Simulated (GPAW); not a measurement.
CdS (Greenockite), treated twice.

The database entry behind the starting cell differs from later determinations by our own check (about 0.35 % long), so it need not match the best structure at ambient conditions.

```
Cd S
1.0
     4.15000    0.00000    0.00000
    -2.07500    3.59401    0.00000
     0.00000    0.00000    6.73700
Cd S
2 2
Direct
  0.33333 0.66667 0.00000
  0.66667 0.33333 0.50000
  0.33333 0.66667 0.37500
  0.66667 0.33333 0.87500
```

The cell and positions come from the Crystallography Open Database and are kept as given unless a step says otherwise.

The first (GPAW, G0W0 on PBE, PAW, 3×3×4 mesh, 228 bands, screening to 100 eV, Godby-Needs plasmon pole) moved the gap on the mesh from 1.18 eV to 2.06 eV.

Question: What gap does the second give (GPAW, G0W0 with rALDA vertex on PBE, PAW, 3×3×4 mesh, 106 bands, screening to 60 eV, Godby-Needs plasmon pole)?

2.17 eV, that is +0.11 eV from the first. 

These stock PAW sets were not made for GW.

In the G0W0 with rALDA vertex run levels were corrected at 1 k point alone, so a gap called «on the mesh» is the least over those, and an edge elsewhere would be missed.

Wall times in the study that this comes from, which may hold more runs than are used here (GPAW, PBE, CdS, 4 atoms, k-mesh 3×3×4, cutoff 450 eV), all on 4 MPI ranks of AMD EPYC 7571, shared host:

| run | bands | screening cutoff | frequencies | wall time |
| --- | --- | --- | --- | --- |
| states at fixed density | 238 | – | – | 73 s |
| GW | 228 | 100 eV | plasmon pole | 23 min |
| GW | 106 | 60 eV | plasmon pole | 5.7 min |

Each time is that of one step. Some steps read the files of earlier runs, which need not all be listed here.

[Paths, hosts, dates, memory and timing lines, banners, echoed tables and standing remarks are left out of the program output.]

[Logs are printed without paths, hosts, clocks, repeated set-up lines and the standing remarks that a program may print on its own settings, such as how far it seeks lower states.]

[Runs of the session that timed out or met a known fault of the program may be left out.]

[Hosts, paths, dates, database ids (printed as entryN), source tags and the programs' standing remarks are cut or masked in the printed files.]
